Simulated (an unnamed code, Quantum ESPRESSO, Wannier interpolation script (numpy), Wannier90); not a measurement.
## WC: spin Hall conductivity from Wannier functions

Aim: the intrinsic spin Hall conductivity of WC and its change with filling.

Calculated with the unnamed code; PBE, plane waves, spinors with spin–orbit coupling; Wannier interpolation.

### Step 1. The structure

It takes space group P-6m2 (No. 187, hexagonal). Conventional cell: a = 2.907 Å, b = 2.907 Å, c = 2.837 Å, α = 90.00°, β = 90.00°, γ = 120.00°. Nearest to W lie 6 C at 2.20 Å. C has 6 W at 2.20 Å nearest. Farther neighbours are not listed.

Structure file:

```cif
data_structure
_symmetry_space_group_name_H-M 'P-6m2'
_symmetry_Int_Tables_number 187
_cell_length_a 2.9065
_cell_length_b 2.9065
_cell_length_c 2.8366
_cell_angle_alpha 90.000
_cell_angle_beta 90.000
_cell_angle_gamma 120.000
_cell_volume 20.75
loop_
_atom_site_label
_atom_site_type_symbol
_atom_site_symmetry_multiplicity
_atom_site_Wyckoff_symbol
_atom_site_fract_x
_atom_site_fract_y
_atom_site_fract_z
_atom_site_occupancy
W1 W 1 a 0.00000 0.00000 0.00000 1
C1 C 1 f 0.66667 0.33333 0.50000 1
```

The cell is taken from the Crystallography Open Database. 

### Step 2. Self-consistent run

A spin Hall current needs spin–orbit coupling here, so the states are spinors from the start. The run fixes the density and the energy scale for the windows of the Wannier step. A path through the zone is solved too, as a test for the model.

Input file input.yaml:

```yaml
crystal:
  lattice:
    - [2.9065, 0.0, 0.0]
    - [-1.45325, 2.5171028361, 0.0]
    - [0.0, 0.0, 2.8366]
  atoms:
    - { symbol: W, position: [0.0, 0.0, 0.0] }
    - { symbol: C, position: [0.6666666667, 0.3333333333, 0.5] }
kpoints:
  mp_grid: { grid: [8, 8, 7] }
  band_path:
    path:
      - [0.0, 0.0, 0.0]
      - [0.5, 0.0, 0.0]
      - [0.3333333333, 0.3333333333, 0.0]
      - [0.0, 0.0, 0.0]
      - [0.0, 0.0, 0.5]
      - [0.5, 0.0, 0.5]
    npoints: 15
scf:
  occupations: { method: fermi_dirac, width: 0.05 }
  n_extra_bands: 18
  max_iter: 120
hamiltonian:
  xc: pbe
  pseudopotentials: { kind: nc_fr }
magnetization:
  noncollinear: true
  spin_orbit: true
basis:
  ecutwfc: 890.0
output:
  write_bands: true
  eigenvalues: true
checkpoint:
  write: ck
```

Started as:

```
dft run input.yaml --threads 2 --pin off --max-ram 6144MiB --backend cpu --events-out ev --progress --plain --runs-dir out
```

Numbers of over 12 decimals in the logs are rounded to 6 here.

What it wrote:

```text
Warning: basis.ecutwfc = 890 eV is below the records' recommended 1115.666836 eV, and the density's cutoff is lower with it unless basis.ecutrho_ratio is high enough to keep the records' density cutoff: compare with a run at a higher cutoff
scf.n_extra_bands = 18 over 18 filled bands (N_el = 18.0): the run solves 36 bands
Engine: dft, aarch64-unknown-linux-gnu
Pseudopotentials: kind: nc_fr
Pseudopotential: W, nc_fr, valence charge 14, recommended cutoff 1006.821291 eV (normal), W.nc_fr.paw (PseudoDojo's, or run here from an input of PseudoDojo's: the run reads no file of this project's for it)
Pseudopotential: C, nc_fr, valence charge 4, recommended cutoff 1115.666836 eV (normal), C.nc_fr.paw (PseudoDojo's, or run here from an input of PseudoDojo's: the run reads no file of this project's for it)
Functional definition: PBE
  parameter kappa = 0.804
  parameter beta = 0.066725
  exchange = pbe_x(kappa = kappa, mu = beta*pi^2/3)
  correlation = pbe_c(beta = beta)
non-collinear run that drives no moment, with spin-orbit: no starting moment large enough to seed its density (crystal.atoms[].spin), no starting occupations that ask for one, no magnetisation constraint and no magnetic field, so the semilocal B_xc is pinned to zero
Crystal: 2 atoms, lattice volume = 20.752 Å³
Basis set: ecut = 890 eV, 1219 PW (Γ)
Bands: 36, of which v1, the nominal top of the filled ones, is band 18 counted from 1 (17 counted from 0)
Symmetry: 12 space group operations + 12 with time reversal
Magnetic group: BNS 187.210 (UNI 1440), of the structure as read, at distance tolerance 2.7e-5 Å
k-points: 40 of 448 (time reversal used)
Projection manifold: j_resolved (fully-relativistic pseudo-atomic orbitals)
Non-local potential: W, projectors of the file, l = 0: 2, l = 1: 4, l = 2: 4, l = 3: 4
Non-local potential: C, projectors of the file, l = 0: 2, l = 1: 4
Initial density: superposition of atomic densities (chi_scale 0.1, normalization cell, long waves kept (reshape's long-wave potential 0.00 eV rms))
Initial wavefunctions: pseudopotential atomic-orbital guess
Functional: x = pbe(κ = 0.804, μ = 0.219515), c = pbe(β = 0.066725)
SCF iter   1: F=—  HF=-2233.509676 eV  |F-HF|=—  |Δ(HF+E_count)|=         —  Δρ=1.37e-1  dr2=5.15e0  dr2_m=0.00e0 (ungated)  ethr=3.10e-3  |M|=0.00e0 ∫|m|=0.00e0 μB  |m|>n=0.0e0 m-floor=0.0e0 τ_xc=0.0e0  β_m=0.30  ⟨swp⟩=6.7  Hψ=7898  notcnv=0  defer=234
preconditioner: auto → none  [insulator: Δε(μ)=0.208 eV  Ē_g=16.743 eV  σ=0.050 eV  W_gap=0.70  n_scr=8 (ndim 8)  ℏωp=25.8 eV  f_vac=0.000  D(μ)=0.13/eV (n_scr^D=0)  ε∞_Penn≈3.4]
SCF iter   2: F=—  HF=-2232.227906 eV  |F-HF|=—  |Δ(HF+E_count)|=    1.28e0  Δρ=3.02e-2  dr2=7.87e-2  dr2_m=0.00e0 (ungated)  ethr=3.10e-3  |M|=0.00e0 ∫|m|=0.00e0 μB  |m|>n=0.0e0 m-floor=0.0e0 τ_xc=0.0e0  β_m=0.30  ⟨swp⟩=3.2  Hψ=2802  notcnv=0  defer=412
SCF iter   3: F=—  HF=-2232.228694 eV  |F-HF|=—  |Δ(HF+E_count)|=   7.88e-4  Δρ=2.07e-2  dr2=3.65e-2  dr2_m=0.00e0 (ungated)  ethr=4.37e-4  |M|=0.00e0 ∫|m|=0.00e0 μB  |m|>n=0.0e0 m-floor=0.0e0 τ_xc=0.0e0  β_m=0.61  ⟨swp⟩=1.9  Hψ=1675  notcnv=0  defer=412
SCF iter   4: F=—  HF=-2232.231841 eV  |F-HF|=—  |Δ(HF+E_count)|=   3.15e-3  Δρ=1.19e-3  dr2=1.87e-4  dr2_m=0.00e0 (ungated)  ethr=2.03e-4  |M|=0.00e0 ∫|m|=0.00e0 μB  |m|>n=0.0e0 m-floor=0.0e0 τ_xc=0.0e0  β_m=0.69  ⟨swp⟩=2.4  Hψ=1471  notcnv=0  defer=412
SCF iter   5: F=—  HF=-2232.231858 eV  |F-HF|=—  |Δ(HF+E_count)|=   1.65e-5  Δρ=2.71e-4  dr2=1.58e-5  dr2_m=0.00e0 (ungated)  ethr=1.04e-6  |M|=0.00e0 ∫|m|=0.00e0 μB  |m|>n=0.0e0 m-floor=0.0e0 τ_xc=0.0e0  β_m=0.69  ⟨swp⟩=2.7  Hψ=1730  notcnv=0  defer=412
SCF iter   6: F=—  HF=-2232.231863 eV  |F-HF|=—  |Δ(HF+E_count)|=   5.20e-6  Δρ=5.13e-5  dr2=2.42e-7  dr2_m=0.00e0 (ungated)  ethr=8.76e-8  |M|=0.00e0 ∫|m|=0.00e0 μB  |m|>n=0.0e0 m-floor=0.0e0 τ_xc=0.0e0  β_m=0.73  ⟨swp⟩=2.4  Hψ=1683  notcnv=0  defer=412
SCF iter   7: F=-2232.231863 eV  HF=-2232.231863 eV  |F-HF|=1.24e-9  |Δ(HF+E_count)|=   6.34e-8  Δρ=9.70e-6  dr2=4.13e-9  dr2_m=0.00e0 (ungated)  ethr=5.56e-10  |M|=0.00e0 ∫|m|=0.00e0 μB  |m|>n=0.0e0 m-floor=0.0e0 τ_xc=0.0e0  ⟨swp⟩=11.0  Hψ=8632  notcnv=0
SCF 1 converged in 7 iterations: F = -2232.231863 eV  dr2 = 4.13e-9
NSCF: frozen V_eff on 76 k-points
SCF converged after 7 iterations
Magnetization: |M| = 0.0000 μB,  M = (+0.0000, +0.0000, +0.0000) μB
Absolute magnetization: 0.0000 μB (∫|m|)
  site 0: m = (+0.0000, +0.0000, +0.0000) μB, |m| = 0.0000 μB  (R = 0.91 Å)
  site 1: m = (+0.0000, +0.0000, +0.0000) μB, |m| = 0.0000 μB  (R = 0.91 Å)
Free energy (F): -2232.231863 eV
Harris-Foulkes:  -2232.231863 eV  (|F-HF|=1.24e-9)
Internal energy: -2232.229152 eV  (E = F + TS)
E sigma→0 (E₀):  -2232.230507 eV
Entropy (-TS):   -0.002711 eV (-1.356 meV/atom)
Fermi energy:    20.666259 eV
--- Per-component energies (eV) ---
  E_band       = -62.069159
  E_kinetic    = 666.758313
  E_local      = -1165.412283  (includes V_loc(G=0)·N_el)
  E_nonlocal   = 335.879203
  E_hartree    = 238.238215
  E_xc         = -511.432957
  E_vxc        = -375.771956  (∫ρ·V_xc dr)
  E_ewald      = -1796.259643
  E_smearing   = -0.002711  (= −TS)
  E_closure    = 0.000000  (closes the sum)
  Σ components = -2232.231863   (vs F -2232.231863, Δ=0.00e0)
--- Band table (eV; the first three rows and the last of 40) ---
  k-point 0: bands = [... 14 lower, 17.3645, 17.3645, 20.5965, 20.5965, 23.6230, 23.6230, 24.0149, 24.0149, ... 14 higher]
  k-point 1: bands = [... 14 lower, 17.5791, 17.5791, 20.6538, 20.6538, 22.3764, 22.4223, 22.4223, 22.8478, ... 14 higher]
  k-point 2: bands = [... 14 lower, 18.0893, 18.0893, 20.5764, 20.8348, 20.8348, 21.1323, 22.0047, 22.0047, ... 14 higher]
  k-point 39: bands = [... 14 lower, 18.2742, 18.5127, 19.8210, 20.0280, 24.8905, 24.9577, 26.8245, 26.9013, ... 14 higher]
```

Wall time 21 s (2 threads of Arm Neoverse V1, shared host); peak memory 0.39 GiB; 42 s of CPU time.

In the SCF lines HF is the Harris–Foulkes energy and dr2 the Hartree energy of the density residual, in eV; the loop may stop once dr2 is under the threshold and the program's other checks hold. Hψ counts applications of the Hamiltonian.

Numbers from this step:

```yaml
fermi_energy: 20.67 eV
```

The run, held to time reversal, converged; its Fermi energy lies at 20.67 eV on this program's zero.

The cutoff lies under the one recommended for these potentials, to save time; total energies need not be converged at it.

### Step 3. Overlaps and projections

Hall sums need up to millions of k-points, far too many to solve directly. Wannier functions carry the Hamiltonian from a coarse mesh to any point. States in the frozen window are kept exactly on the mesh, and the wide outer window gives the s and p orbitals states to project on.

Trial orbitals: W 6s, W 6p, W 5d, C 2s and C 2p (26 spinor functions). The windows are counted from the Fermi energy of the run before: outer to 48.0 eV above it, frozen to 3.0 eV.

input.yaml, the sections that differ from step 2:

```yaml
kpoints:
  mp_grid: { grid: [8, 8, 7] }
checkpoint:
  read: ck
  post_process_only: true
output:
  wannier:
    kmesh: [5, 5, 5]
    projections:
      - { species: W, l: s, shell: 6 }
      - { species: W, l: p, shell: 6 }
      - { species: W, l: d, shell: 5 }
      - { species: C, l: s, shell: 2 }
      - { species: C, l: p, shell: 2 }
    seedname: w
    disentanglement: { window: [5.95, 68.67], frozen_window: [5.95, 23.67] }
# crystal, scf, hamiltonian, magnetization, basis: as in step 2
```

What it wrote:

```text
[...]
W: the file doesn't list 6p, so it is added from the neutral free atom
[...]
Crystal: 2 atoms, lattice volume = 20.752 Å³
Basis set: ecut = 890 eV, 1219 PW (Γ)
Bands: 36, of which v1, the nominal top of the filled ones, is band 18 counted from 1 (17 counted from 0)
Symmetry: 12 space group operations + 12 with time reversal
[...]
k-points: 40 of 448 (time reversal used)
Projection manifold: j_resolved (fully-relativistic pseudo-atomic orbitals)
[...]
Stability of the state it starts from, as read at its close in the noncollinear treatment: not read negative (Ritz values of 1 − χ₀K, real part plus size of imaginary part, from 0.98 to 1.0, by its mixing steps under the symmetry group of the SCF that read it)
[...]
NSCF: frozen V_eff on 40 k-points
SCF 1: post-processed at a frozen density
[...]
WARN: eigensolver did not converge (k=2): 2 band(s) unlocked after 20 sweeps at ethr=1.52e-12 eV (storage-precision floor; scheduled 1.00e-12 eV) (lowest unlocked band 34, counted from 0; max residual 1.70e-5 eV among the unlocked bands, 1.70e-5 eV over every band; other slots of this pass that fall short are told together in one closing line; warning suppressed until the next SCF loop or pass starts)
WARN: eigensolver did not converge in 2 slots of this pass, the one above among them; of largest residual over every band (k=13): 1 band(s) unlocked (lowest unlocked band 35, counted from 0; max residual 4.80e-4 eV among the unlocked bands, 4.80e-4 eV over every band); of lowest unlocked band (k=2): band 34
the Wannier pass solved 18 of the 125 points of its mesh, and has the states at the others by symmetry: states obtained by the crystal's operations at points that were solved too leave a residual of 6.03e-13 eV (read by the count's bands and the next), within 5.56e-6 eV
[...]
post-processed at a frozen density (a non-self-consistent diagonalisation pass)
Frozen density: held to its close (this run's Kohn–Sham map moves it by 0.995 times the closing residual that it is held to, a close tighter than 2.5e-8 e/Å³ being held as that figure; up to 4 times is held)
Magnetization: |M| = 0.0000 μB,  M = (+0.0000, +0.0000, +0.0000) μB
Absolute magnetization: 0.0000 μB (∫|m|)
  site 0: m = (+0.0000, +0.0000, +0.0000) μB, |m| = 0.0000 μB  (R = 0.91 Å)
  site 1: m = (+0.0000, +0.0000, +0.0000) μB, |m| = 0.0000 μB  (R = 0.91 Å)
Free energy (F): -2232.231863 eV
[...]
Internal energy: -2232.229152 eV  (E = F + TS)
E sigma→0 (E₀):  -2232.230507 eV
Entropy (-TS):   -0.002711 eV (-1.356 meV/atom)
Fermi energy:    20.666259 eV
[...]
--- Band table (eV; the first three rows and the last of 40) ---
  k-point 0: bands = [... 14 lower, 17.3645, 17.3645, 20.5965, 20.5965, 23.6230, 23.6230, 24.0149, 24.0149, ... 14 higher]
  k-point 1: bands = [... 14 lower, 17.5791, 17.5791, 20.6538, 20.6538, 22.3764, 22.4223, 22.4223, 22.8478, ... 14 higher]
  k-point 2: bands = [... 14 lower, 18.0893, 18.0893, 20.5764, 20.8348, 20.8348, 21.1323, 22.0047, 22.0047, ... 14 higher]
  k-point 39: bands = [... 14 lower, 18.2742, 18.5127, 19.8210, 20.0280, 24.8905, 24.9577, 26.8245, 26.9013, ... 14 higher]
```

Run time: 46 s. Hardware: 2 threads; peak memory 0.84 GiB.

The run warns that some states missed the solver's threshold; the test on the path below shows whether that reached the model.

The run wrote the overlaps, projections and energies for the next step.

### Step 4. Sums over the zone

Now the model is summed over the zone. Several meshes show the convergence; the finer ones use the symmetry of the state to skip equivalent points.

A script picks the subspace from the projections, lowers the spread by a short descent, and takes spin and orbital operators from the orthonormalised projections. Pairs of states closer than 0.02 eV are damped in the spin and orbital sums (the key broadening serves the optics alone). Meshes are rounded to multiples of the Wannier mesh, and the results are averaged over the point group, which imposes its zeros and equalities. The tops of the windows are set anew from the energies on the Wannier mesh. The key l_leaves_out drops the listed p shells from the orbital operator. 

Input file berry.in:

```
seed = w
model = projections
fermi_energy = 20.66626
temperature = 100
threads = 2
electrons = 10
meshes = 30 30 30  65 65 65  95 95 95
reduce_mesh = true
outer_window = 5.95 67.82
frozen_window = 5.95 23.67
subspace_iterations = 15
spread_steps = 150
start = atomic
l_leaves_out = 2  # p shells of the metals
broadening = 0.2
plane = -0.5 -0.0 -0.5  1 0 0  0 0 1
plane_points = 61
node_window = 0.2
node_mesh = 14
bands_file = bands.tsv
path = 0 0 0  0.5 0 0  0.33333333 0.33333333 0  0 0 0  0 0 0.5  0.5 0 0.5
check_window = 1.5
```

Started as:

```
python berry.py berry.in
```

What it wrote:

```text
Wannier interpolation of Berry-phase quantities

 bands 66, functions 26, k-points 125 (5 5 5), neighbours 8
 states in the outer window: 50 to 57; frozen: 10 to 14
 subspace: Omega_I = 18.2200 A^2 after 15 iterations; least singular value of the projections 5.19e-02; spread descent 150 steps; share on the trial orbitals 0.9861
 total spread 23.2210 A^2
   n      centre (A)                     spread (A^2)
   1    0.2971   -0.5080    0.2829     1.0965
   2   -0.3271   -0.4809    0.3070     1.0947
   3    0.3247   -0.2985   -0.4862     1.0672
   4   -0.3806   -0.3014   -0.4905     1.0596
   5   -0.5452   -0.2771    0.4344     1.0476
   6    0.4998   -0.2517    0.4345     1.0502
[...]
sums are averaged over 24 operations of the point group (12 with time reversal)
 Fermi level of the model for 10 electrons at 100 K: 20.5949 eV (-71 meV from the typed one)

 bands on the path within 1.5 eV of the Fermi level: miss against the run's own, r.m.s. 23.5 meV, largest 138 meV (386 levels)
 model ready after 24 s

 anomalous Hall conductivity at the Fermi level (S/cm)
   mesh            T = 0: yz          zx          xy    |  T: yz          zx          xy       seconds   points summed
   30   30   30          0.0         0.0         0.0  |         0.0         0.0         0.0      18.2     27000
   65   65   65          0.0         0.0         0.0  |         0.0         0.0         0.0      12.5     18375
   95   95   95          0.0         0.0         0.0  |         0.0         0.0         0.0      33.3     50000
 mesh 30 30 30: spin Hall z:xy x:yz y:zx    -132.4    -186.1      56.1; orbital    2935.1    1958.5    1913.7; Nernst   0.000   0.000   0.000
 mesh 65 65 65: spin Hall z:xy x:yz y:zx     -80.9    -113.3      61.9; orbital    2933.4    1952.9    1919.7; Nernst   0.000   0.000   0.000
 mesh 95 95 95: spin Hall z:xy x:yz y:zx     -96.5    -130.2      67.9; orbital    2929.0    1951.5    1916.2; Nernst   0.000   0.000   0.000
 largest part removed by the averaging on the shifted mesh 30 30 30 (noise of model and mesh): ahc 8, shc 43, ohc 12

 at the Fermi level, T = 100 K: states below 10.000, density of states 0.280 /eV a cell
[...]
plasma energies xx yy zz (eV):    3.024    3.024    2.959
[...]
spin Hall conductivity ((hbar/e) S/cm); rows current, columns field
   x         0.0        0.0        0.0
             0.0        0.0     -130.2
             0.0      -67.9        0.0
   y         0.0        0.0      130.2
             0.0        0.0        0.0
            67.9        0.0        0.0
   z         0.0      -96.5        0.0
            96.5        0.0        0.0
             0.0        0.0        0.0
 orbital (atom-centred) Hall conductivity ((hbar/e) S/cm); rows current, columns field
   x         0.0        0.0        0.0
             0.0        0.0     1951.5
             0.0    -1916.2        0.0
   y         0.0        0.0    -1951.5
             0.0        0.0        0.0
          1916.2        0.0        0.0
   z         0.0     2929.0        0.0
         -2929.0        0.0        0.0
             0.0        0.0        0.0
[...]
curvature map on 61 x 61 points: largest |Omega| x y z (A^2)       15.6       19.0       47.0

 touching points of neighbouring bands within 0.2 eV: 6 found (1 s; the search isn't exhaustive)
    k (fractional)              lower band  E-EF (eV)  Chern number
   0.0166   0.0064  -0.0007        9      -0.039 line or unresolved
  -0.0013   0.0025  -0.3692       10      -0.187 line or unresolved
   0.0129  -0.0283   0.3292       10      -0.047 line or unresolved
   0.4383  -0.4479   0.4998        9      -0.009 line or unresolved
  -0.3337  -0.3334  -0.0532        9      -0.006       -1
   0.3336   0.3334  -0.0505        9       0.031       +1

 done after 93 s
```

Wall time 94 s (2 threads); peak memory 0.38 GiB; 2.7 min of CPU time.

Counting electrons on the dense mesh moves the Fermi energy by -71 meV from the typed one; the mesh and smearing of the self-consistent run and the miss of the model all enter. All sums of the script use the moved value.

The model follows the run's bands within 1.5 eV of the Fermi energy to 24 meV r.m.s. and 138 meV at worst, inside the 50 and 400 meV that were set as limits.

Wannier model against the run's bands. The electronic bands at the labelled points (eV, zero at the Fermi level of the self-consistent run; # counts the bands kept):

```csv
point,#5,#6,#7,#8,#9,#10,#11,#12
Γ,-3.30,-3.30,-0.07,-0.07,2.96,2.96,3.36,3.36
0.47 of the way,-2.32,-2.31,-2.20,-2.19,2.72,2.72,4.13,4.13
M,-3.65,-3.64,-0.57,-0.56,2.27,2.27,4.39,4.40
0.47 of the way,-3.71,-3.63,-0.42,-0.31,1.23,1.44,3.17,3.35
K,-3.61,-3.46,0.30,0.63,0.66,1.09,2.01,2.07
0.53 of the way,-2.60,-2.55,-2.18,-2.06,2.24,2.40,3.39,3.60
Γ,-3.30,-3.30,-0.07,-0.07,2.96,2.96,3.36,3.36
0.53 of the way,-2.67,-2.66,0.10,0.29,0.29,0.64,1.16,1.16
A,-2.07,-2.07,-0.91,-0.91,-0.34,-0.34,3.43,3.44
0.53 of the way,-3.40,-3.39,-1.90,-1.88,1.58,1.58,4.82,4.83
L,-4.35,-4.34,0.25,0.28,4.28,4.29,5.24,5.26
```

The same for DFT:

```csv
point,#5,#6,#7,#8,#9,#10,#11,#12
Γ,-3.30,-3.30,-0.07,-0.07,2.96,2.96,3.35,3.35
M,-3.67,-3.67,-0.60,-0.60,2.25,2.25,4.30,4.30
K,-3.64,-3.50,0.30,0.65,0.66,1.10,1.95,2.03
Γ,-3.30,-3.30,-0.07,-0.07,2.96,2.96,3.35,3.35
A,-2.09,-2.09,-0.94,-0.94,-0.37,-0.37,3.49,3.49
L,-4.34,-4.34,0.14,0.14,4.32,4.32,5.15,5.15
```

On the meshes from coarse to fine the spin Hall component z:xy at 100 K reads -132, -81 and -96 (hbar/e) S/cm. The last step changes it by about 16 %, so the sum is not converged.

T = 100 K, mesh [95, 95, 95]. The spin Hall conductivity by shift of the Fermi energy, zero at the neutral filling; values in (hbar/e) S/cm:

```csv
shift of the Fermi energy (eV),z:xy,x:yz,y:zx
-1.50,-269,165,-211
-1.40,-245,58.2,-51.7
-1.30,-234,-22,120
-1.20,-260,-106,161
-1.10,-298,-156,159
-1.00,-406,-181,147
-0.90,-620,-200,138
-0.80,-677,-236,130
-0.65,-687,-342,124
-0.55,-685,-357,83.5
-0.45,-694,-335,30.1
-0.35,-703,-310,20.7
-0.25,-480,-237,62.2
-0.15,-271,-174,125
-0.05,-145,-151,94.8
0.00,-96.5,-130,67.9
0.05,-63.7,-129,35.1
0.15,12.1,-125,-36.5
0.25,73.8,-115,-116
0.35,108,-90.7,-148
0.45,143,-95.5,-121
0.55,182,-96.3,-103
0.65,160,-55.5,-43.4
0.80,104,0,17.8
0.90,66.5,54.3,60.1
1.00,76.6,89,100
1.10,116,118,136
1.20,144,142,185
1.30,164,161,133
1.40,180,203,150
1.50,192,219,99.5
```

Sign(Ω) log10(1 + |Ω|/Å²), Ω along y of the filled states over k along [1.0, 0.0, 0.0] and k along [0.0, 0.0, 1.0].

Ten even steps from '0' (-0.78) to '9' (0.77), each cell a mean:
```
445555555555445544555555555544
445555556665444444566655555554
556656666676444444576666656665
666666667775112212577766666666
666666677787303202677776666666
666666777887554445788777766666
556666777777654557777777766655
555566777777654556777777666555
444566777766655556667777665444
334456666665555555566666654433
444455555555555555555555554444
655544444444445444444444445566
665543333334444444433333345566
555443322333344443333223344555
444433222222345543222222334444
443332222222255553222222333344
333333222222465554211222333333
333333322223697796222223333333
333333333223576774222233333333
543444333323555555323333444345
554444444334555555433444444445
554444444444555555444444444455
```
Columns: k along [1.0, 0.0, 0.0] from -0.5 to 0.5; rows upwards: k along [0.0, 0.0, 1.0] from -0.5 to 0.5.

Touching points found near the Fermi energy:

```csv
k1,k2,k3,lower band of the model,E - EF (eV),Chern number (0: line or unresolved)
0.0166,0.0064,-7.00e-4,9,-0.039,0
-0.0013,0.0025,-0.3692,10,-0.187,0
0.0129,-0.0283,0.3292,10,-0.047,0
0.4383,-0.4479,0.4998,9,-0.009,0
-0.3337,-0.3334,-0.0532,9,-0.006,-1
0.3336,0.3334,-0.0505,9,0.031,1
```

(Continued in part 2 of 2.)

[Logs and program files are shortened in this print: banners, set-up blocks, solver, clock and traceback lines can be left out without a mark of their own.]

[Logs are printed without paths, hosts, clocks, repeated set-up lines and the standing remarks that a program may print on its own settings, such as how far it seeks lower states.]

[Hosts, paths, dates, database ids (printed as entryN), source tags and the programs' standing remarks are cut or masked in the printed files.]

[Where a cell is said to come from a database of computed structures, the database is the Materials Project.]

[Lattice constants of own cells that a recipe calls measured were typed without a cited source.]

[This study's Quantum ESPRESSO runs used version 7.5.]
